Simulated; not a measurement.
# The substitutional impurity Cd_Si in Si3N4 (P6_3/m) at charge 0, part 2 of 2

Aim: the structure, spin and electronic states of Cd_Si in Si3N4 (P6_3/m) with charge 0. The model is a cell of 126 host atoms with 1 Si taken out and 1 Cd put in.

Plane-wave PAW DFT, PBEsol; relaxation and single points of a defect supercell.

So far: The starting structure; Relaxation, PBEsol.

## Step 3: Single point on the relaxed structure

Level of this step: plane-wave PAW DFT, PBEsol; single point of a neutral defect supercell on the structure relaxed with PBEsol; PAW set soft_1.

The relaxed structure is kept and the sampling changed to a 2×2×2 shifted mesh. This run also reports how far each state near the gap is spread, and the spin density at the nuclei.

The sampling is now a 2×2×2 shifted mesh.

q0_M2.point/input.yaml reads:

```yaml
crystal:
  checkpoint: "../q0_M2.relax.run"
  host: checkpoint
basis:
  ecutwfc: 420
  xc_grid: 2
hamiltonian:
  xc: pbesol
  pseudopotentials: { kind: paw, paw: { folder: soft_1 }, xc_functional: pbe }
kpoints:
  mp_grid: { grid: [2, 2, 2], shift: [0.5, 0.5, 0.5] }
magnetization:
  spin_polarized: true
  initial_magnetization: 2
  spin_locking: { lock_magnetization: hard }
scf:
  occupations: { method: fermi_dirac, width: 0.01 }
  max_iter: 80
output:
  forces: true
  eigenvalues: true
  charged_corrections:
    epsilon: [4.29, 4.29, 4.37]
    static_epsilon: [8.29, 8.29, 8.25]
    defect_position: [0.352834, 0.473222, 0.583333]
  eigenstates: { localisation: true }
  populations: true
  efg: {}
  band_densities: [{ bands: [v1, v1] }, { bands: [c1, c1] }]
  write_density: true
  write_potential: true
  volumetric_format: npy
  elf: true
checkpoint:
  read: "../q0_M2.relax.run"
  write: "../q0_M2.point.run"
  compress: false
  write_wavefunctions: false
  write_every: 100000
```

Command:

```console
$ dft run input.yaml --threads 8 --pin off --max-ram 15073MiB --backend cpu --events-out ev --progress --plain --runs-dir out
```

Numbers of over 12 decimals in the logs are rounded to 6 here.

Output:

```text
[...]
crystal.checkpoint: the structure is that of <dir>, a `relax` run, at its step 9: its result, under pbesol at a charge of 0 e; 126 atoms read, 0 with a starting moment; crystal.structure_sha256 for this input is
Cd: output.efg is read without spin–orbit coupling, which moves field gradients at and beside such atoms by some per cent and up to a factor of two; PAW files take it under magnetization.noncollinear and magnetization.spin_orbit
[...]
Crystal: 126 atoms, lattice volume = 1318.628 Å³
Basis set: ecut = 420 eV, 25805 PW (Γ), exchange–correlation on 180×180×120 points (8 copies of the dense FFT grid, shifted against one another)
Bands: 423, of which v1, the nominal top of the filled ones, is band 296 counted from 1 (295 counted from 0)
Symmetry: 1 space group operations
[...]
k-points: 4 of 8 (time reversal used)
[...]
Stability of the state it starts from, as read at its close in the collinear treatment: not read negative (Ritz values of 1 − χ₀K, real part plus size of imaginary part, from 1.1 to 1.4, by its mixing steps under no symmetry); [...]
Starting moments: Σ|m| = 2 μB on 126 of 126 sites; this step starts from the density that it was given
[...]
iter 1 solved again at ethr=8.50e-6 eV; its pass at ethr=3.10e-3 eV (dr2=5.03e-2 eV) is discarded
[...]
SCF iter  11: F=-68518.413707 eV  HF=-68518.413707 eV  |F-HF|=2.79e-9  |Δ(HF+E_count)|=   4.09e-9  Δρ=3.89e-7 (↑2.98e-7 ↓3.89e-7)  dr2=4.54e-9  dr2_m=3.80e-10  M=2.000 μB ∫|m|=2.139 μB  ethr=1.24e-11  ⟨swp⟩=7.8  Hψ=16715  notcnv=0
SCF 1 converged in 11 iterations: F = -68518.413707 eV  dr2 = 4.54e-9
[...]
SCF converged after 11 iterations
[...]
Magnetization: 2.0000 μB (297.0000 up, 295.0000 down)
Absolute magnetization: 2.1419 μB (∫|ρ↑−ρ↓|, with the PAW one-centre terms)
[...]
Per-site moments (μB) at R_I (Å): [(-5.0658144815550334e-5, 0.711604), (0.00036984, 0.682553), (-3.1207835587139196e-5, 0.709309), [... 123 left out ...]
Free energy (F): -68518.413707 eV
[...]
Internal energy: -68518.413587 eV  (E = F + TS)
E sigma→0 (E₀):  -68518.413647 eV
Entropy (-TS):   -0.000120 eV (-0.001 meV/atom)
Fermi energy:    8.188365 (↑ 10.453601, ↓ 8.174464) eV
[...]
--- Forces (eV/Å), atoms counted from 1 ---
  atom   1  Si     0.03365125    -0.01883781    -0.00580882
  atom   2  Si     0.01223184    -0.02327131    -0.00408639
  [... 41 atoms left out ...]
  atom  44  Cd    -0.01375170    -0.03355202     0.00917771
  [... 7 atoms left out ...]
  atom  52  Si    -0.00621909     0.08479999    -0.03935845
  [... 3 atoms left out ...]
  atom  56  Si    -0.07191332    -0.03744054    -0.03974865
  [... 5 atoms left out ...]
  atom  62  N      0.01743497    -0.02128449     0.01514414
  [... 4 atoms left out ...]
  atom  67  N     -0.05091768     0.00556066     0.01872217
  [... 3 atoms left out ...]
  atom  71  N      0.00880309     0.07463902    -0.01695105
  [... 11 atoms left out ...]
  atom  83  N      0.00811505     0.02657190    -0.00559856
  [... 2 atoms left out ...]
  atom  86  Si     0.00857373     0.00228848    -0.04737162
  [... 26 atoms left out ...]
  atom 113  N     -0.01935602     0.07111668     0.02147014
  [... 13 atoms left out ...]
  max |Σ_I F_I| component: 1.20e-5 eV/Å
--- PAW observables at the nuclei: V_zz in 10²¹ V/m², potentials from the cell's mean, atoms counted from 1 ---
  [... 2 lines on atoms farther from the defect left out ...]
  atom   2  Si V_zz =    -2.282074   η = 0.6824   by run symmetry: allowed
            electrostatic potential = -1360.434893 V   contact ρ = 12820.485035 e/Å³   contact ρ_s (e/Å³): all electrons -0.077638, valence -0.075497
  [... 82 lines on atoms farther from the defect left out ...]
  atom  44  Cd V_zz =    +6.051652   η = 0.7011   by run symmetry: allowed
[...]
atom  52  Si V_zz =    -0.968633   η = 0.4676   by run symmetry: allowed
[...]
atom  56  Si V_zz =    +1.735423   η = 0.5719   by run symmetry: allowed
[...]
atom  62  N  V_zz =    +4.162077   η = 0.9971   by run symmetry: allowed
[...]
atom  67  N  V_zz =    -3.606515   η = 0.4316   by run symmetry: allowed
[...]
atom  71  N  V_zz =    -2.555305   η = 0.2359   by run symmetry: allowed
[...]
atom  83  N  V_zz =    -4.914303   η = 0.0237   by run symmetry: allowed
[...]
atom  86  Si V_zz =    -2.227676   η = 0.7204   by run symmetry: allowed
[...]
atom 113  N  V_zz =    -2.501181   η = 0.2321   by run symmetry: allowed
[...]
--- Band table (eV; the first three rows and the last of 8) ---
[...]
[... further k-points left out ...]
--- Löwdin populations: 126 sites ---
  site symbol       q [e]    m [muB]
     0     Si      2.6408    -0.0005
     1     Si      2.6804    -0.0035
  [... 41 atoms left out ...]
    43     Cd     18.4331     0.0425
  [... 7 atoms left out ...]
    51     Si      2.6514    -0.0059
  [... 3 atoms left out ...]
    55     Si      2.6589    -0.0092
  [... 5 atoms left out ...]
    61      N      5.8835     0.4935
  [... 4 atoms left out ...]
    66      N      5.9616     0.2653
  [... 3 atoms left out ...]
    70      N      6.0174     0.1445
  [... 11 atoms left out ...]
    82      N      5.9002     0.0017
  [... 2 atoms left out ...]
    85     Si      2.6806    -0.0037
  [... 26 atoms left out ...]
   112      N      6.0142     0.1522
  [... 13 atoms left out ...]
  spilling = 0.013907 (of n_electrons = 592.000000)
--- Band densities, each state counted as filled ---
  window                                       electrons  max residual (eV)  cut levels
  bands: [v1, v1]                    1.000000 + 1.000000             5.9e-5           0
  bands: [c1, c1]                    1.000000 + 1.000000             5.7e-5           0
```

Run time: 6.6 min. Hardware: 8 threads of Arm Neoverse V1, shared host; peak memory 11 GiB; 52 min of CPU time.

Reading the cycles: dr2 is the Hartree energy of the density residual (eV), the measure of convergence; HF is the Harris–Foulkes estimate of the energy, which meets the free energy F at convergence.

Under PBEsol at a 2×2×2 shifted mesh the largest force component on this structure is 0.12 eV/Å, so it isn't at rest in these settings.

From eigenstates.tsv, first k-point; energies on the run's zero. The participation number counts the atoms that a state is spread over, of 126; bands count from 0.

```csv
spin,band,energy (eV),occupation,participation,largest share on,share
down,289,7.766,1.00,26.4,N66,0.09
down,290,7.802,1.00,44.7,N113,0.08
down,291,7.857,1.00,37.5,N64,0.07
down,292,7.974,1.00,42.5,N24,0.07
down,293,8.027,1.00,21.4,N113,0.12
down,294,8.103,1.00,14.9,N62,0.15
down,295,8.242,0.00,13.0,N62,0.20
down,296,8.284,0.00,12.2,N62,0.22
down,297,12.777,0.00,92.6,Si98,0.02
down,298,12.862,0.00,110.4,Si53,0.02
down,299,12.901,0.00,94.3,Si13,0.03
up,291,7.790,1.00,46.2,N113,0.05
up,292,7.816,1.00,39.1,N107,0.07
up,293,7.888,1.00,38.8,N67,0.06
up,294,7.956,1.00,23.0,N71,0.13
up,295,7.990,1.00,44.6,N108,0.06
up,296,8.030,1.00,28.8,N113,0.10
up,297,12.770,0.00,92.4,Si98,0.02
up,298,12.854,0.00,110.8,Si53,0.02
up,299,12.895,0.00,95.0,Si13,0.03
up,300,13.036,0.00,84.3,Si92,0.03
up,301,13.063,0.00,88.3,Si56,0.03
```

Under PBEsol at the first k-point of a 2×2×2 shifted mesh, the highest filled state is spin down, spread over 15 of 126 atoms, and the lowest empty one, 0.14 eV above it, is spin down, spread over 13 of 126 atoms.

Valence electrons by atom (Löwdin), nearest atoms first, with the excess over far atoms of the same element, which can also hold differences between inequivalent host sites (the log counts sites from 0):

```csv
atom,distance from the centre (Å),electrons,excess
Cd44,0.06,18.433,-
N67,2.04,5.962,0.058
N62,2.05,5.883,-0.020
N113,2.05,6.014,0.111
N71,2.06,6.017,0.114
Si86,2.92,2.681,0.039
Si2,2.93,2.680,0.039
N83,3.09,5.900,-0.003
```

The largest moments in the atoms' spheres: N62 0.31, N67 0.16, N113 0.09, N71 0.09, N104 0.06, N20 0.06 μB.

Contact couplings A = (2/3) μ0 ge μB gN μN ρs / (2S h), for each element's most abundant magnetic isotope:

```csv
atom,isotope,distance from the centre (Å),contact spin density (e/Å³),A (MHz)
Cd44,111Cd,0.06,-1.32,93.0
Si52,29Si,3.15,-0.140,9.2
Si56,29Si,3.10,-0.131,8.6
N62,14N,2.05,0.233,5.6
Si49,29Si,3.16,-0.0818,5.4
Si86,29Si,2.92,-0.0811,5.3
Si91,29Si,3.15,-0.0795,5.2
Si2,29Si,2.93,-0.0776,5.1
Si89,29Si,3.16,-0.0531,3.5
Si47,29Si,3.17,-0.0502,3.3
```

Spin density in the ab plane at fractional z = 0.583, through the centre, with atoms of Si and Cd and N within 0.45 Å of it.

Ten even steps from '0' (-0.01 e/Å³) to '9' (0.26 e/Å³), each cell a mean:
```
0000000000000000000000000000000000000
0000000000000000000000000000000000000
0000000000000000000000000000000000000
0000000000000000000000000000000000000
0000000000000000000000000000000000000
0000000000000000000000000000000000000
0000000000000000000100000000000000000
0000000000000000000000000000000000000
0000000000000000000000000000000000000
0000000000000000000000000000000000000
0000000000000000000000000000000000000
0000000132000110000000000000000000000
0000001893012221000000000000000000000
0000158320001000000000000000000001000
0000254000000000000000000000000000000
0000000000002200000000000000000000000
0000000000038200000000000000000000000
0000000000011000000000000000000000000
0000000000000000000000000000000000000
0000000000000000000000000000000000000
0000000000000000000000000000000001000
0000000000000000000000000000000000000
0000000000000000000000000000000000000
0000000000000000000000000000000000000
```
Columns run along a (13.2 Å), rows up along b (13.2 Å). Atoms in or near the plane, at fractional coordinates: Si at (0.02, 0.81), Cd at (0.36, 0.48), Si at (0.68, 0.14), Si at (0.19, 0.20), Si at (0.53, 0.88), Si at (0.86, 0.55), Si at (0.12, 0.65), Si at (0.46, 0.31), Si at (0.79, 0.98), N at (0.00, 0.67), N at (0.33, 0.31), N at (0.67, 0.00), N at (0.19, 0.44), N at (0.54, 0.12) and more.

Electrostatic potential energy in the ab plane at fractional z = 0.583, through the centre, with atoms of Si and Cd and N within 0.45 Å of it. With pseudopotentials it is smooth inside the atoms' cores, unlike the true potential.

Values in eV, 13 rows by 16 columns, each cell a mean:
```
 13  11  10  10  12  12  12  10  -3  -7 -15 -11 -18  -7  11  13
 -6  -4  10  12   8   8   9  -8 -16 -10  10   6   5  10   7   9
-16  -6  10 -13 -22  10  10  -1 -17 -12  12  12   9  -8 -29 -15
-16   2  -7  -9   7  13  13  10 -18  -1  13  12  11   4   4  -5
-20 -18 -18   5  13  13  13  12  10  11  13  13  12   9   3 -19
  5  -8   4  12  13   8   1   8  12  12  10  10   6 -14 -20   5
 12  10   4  -9   2 -19 -17   7   7 -17   3  11   0 -17 -11  10
 12  10 -17 -11  -1 -11   2   7 -10 -13  12  13  11 -16 -22  11
 13  13  12  11   4 -22  -8 -16 -12  11  13  13  12   5   8  13
 11  11   1 -13 -10 -10 -12 -13   5  13  13  10   9  10  12  12
  9   5 -20 -15   7  12   9   9   4   0  -5 -18   1  12   2   0
 12   8  -7 -24   6  12  11   6 -27 -14 -20 -12   7   3 -29  -1
 13  13  -5  -8  11  13  12  11   9   8 -17 -15 -10 -15   6  13
```
Columns run along a (13.2 Å; values clipped at the 3rd and 97th percentile), rows up along b (13.2 Å). Atoms in or near the plane, at fractional coordinates: Si at (0.02, 0.81), Cd at (0.36, 0.48), Si at (0.68, 0.14), Si at (0.19, 0.20), Si at (0.53, 0.88), Si at (0.86, 0.55), Si at (0.12, 0.65), Si at (0.46, 0.31), Si at (0.79, 0.98), N at (0.00, 0.67), N at (0.33, 0.31), N at (0.67, 0.00), N at (0.19, 0.44), N at (0.54, 0.12) and more.

Valence density in the ab plane at fractional z = 0.583, through the centre, with atoms of Si and Cd and N within 0.45 Å of it. It is the smooth field of the valence electrons, not physical close to the nuclei.

Values in e/Å³, 13 rows by 16 columns, each cell a mean:
```
 0  0  0  0  0  0  0  0  0  1  2  1  0  0  0  0
 0  0  0  0  0  0  0  0  0  0  0  0  0  0  1  0
 0  0  0  2  2  0  0  0  2  2  0  0  0  1  3  1
 2  0  1  1  1  0  0  0  2  1  0  0  0  1  1  1
 2  0  0  0  0  0  0  0  0  0  0  0  0  0  0  2
 0  0  0  0  0  0  1  0  0  0  0  0  0  0  0  0
 0  0  1  1  1 11  8  0  1  2  1  0  0  1  1  0
 0  0  2  2  1  5  1  0  2  2  0  0  0  2  2  0
 0  0  0  0  1  2  1  0  0  0  0  0  0  1  0  0
 0  0  0  0  1  2  0  0  0  0  0  0  0  0  0  0
 0  0  0  0  0  0  0  0  1  1  0  0  0  0  1  1
 0  0  1  2  1  0  0  0  3  2  0  0  0  1  3  1
 0  0  1  1  0  0  0  0  0  0  2  2  0  1  0  0
```
Columns run along a (13.2 Å), rows up along b (13.2 Å). Atoms in or near the plane, at fractional coordinates: Si at (0.02, 0.81), Cd at (0.36, 0.48), Si at (0.68, 0.14), Si at (0.19, 0.20), Si at (0.53, 0.88), Si at (0.86, 0.55), Si at (0.12, 0.65), Si at (0.46, 0.31), Si at (0.79, 0.98), N at (0.00, 0.67), N at (0.33, 0.31), N at (0.67, 0.00), N at (0.19, 0.44), N at (0.54, 0.12) and more.

From the caveats of place-levels on the PBEsol run of this state at a 2×2×2 shifted mesh, each cut to its opening words:

- charge 0 (2 μB): its displacements don't fall off away from the defect: farther atoms stand 0.027 Å off the host's places

## Step 4: Results

| Item | Value |
| --- | --- |
| charge | 0 |
| total moment | 2.00 μB, locked in the input |
| energy gained in the first finished relaxation of this state as set up | 10.25 eV, from the randomly displaced start |
| largest displacement from the ideal sites | 0.32 Å |
| neighbours of Cd44 | N 2.02, N 2.02, N 2.07, N 2.08, Si 2.93, Si 2.93 Å |
| move of Cd44 off its site | 0.06 Å |
| highest filled state at the first k-point | spin down, spread over 15 of 126 atoms |
| lowest empty state at the first k-point | 0.14 eV above it, spin down, spread over 13 of 126 atoms |
| largest moment in an atom's sphere | 0.31 μB on N62 |
| largest contact hyperfine coupling | 93 MHz (111Cd, Cd44) |

What this shows: At charge 0 the cell relaxes by 10.25 eV from its start (a figure that depends in part on that start) in its first finished relaxation; after the last one (PBEsol) atoms stand up to 0.32 Å from the ideal sites; at the first k-point the highest filled state is spread over 15 of 126 atoms and the lowest empty one lies 0.14 eV above it. place-levels (PBEsol) holds charge 0 at 2 μB (lowest) and 0 μB (0.09 eV over the lowest), and puts (+1/0) at -0.15 eV (with band filling) and (0/−1) at 0.22 eV above the valence top, with a gap of 4.19 eV. The energy fell by 10.246 eV from the randomly displaced start; against the sites as typed, N67 ends farthest off, by 0.32 Å, once the mean shift is taken out. Limits: the images are only 8.7 Å apart; PBEsol makes the gap too small and tends to spread out bound carriers; spin–orbit coupling, which can matter with heavy atoms, is left out; force components of up to 0.12 eV/Å remain in a run at the final settings.

[Logs are printed without paths, hosts, clocks, repeated set-up lines and the standing remarks that a program may print on its own settings, such as how far it seeks lower states.]

[Hosts, paths, dates, database ids (printed as entryN), source tags and the programs' standing remarks are cut or masked in the printed files.]

[A defect's name tells the site on which it was built; relaxed atoms can leave that site.]

[For some hosts the program warned that the k-mesh of the response run may be too coarse for force constants and the static dielectric constant; such warnings are not shown here.]
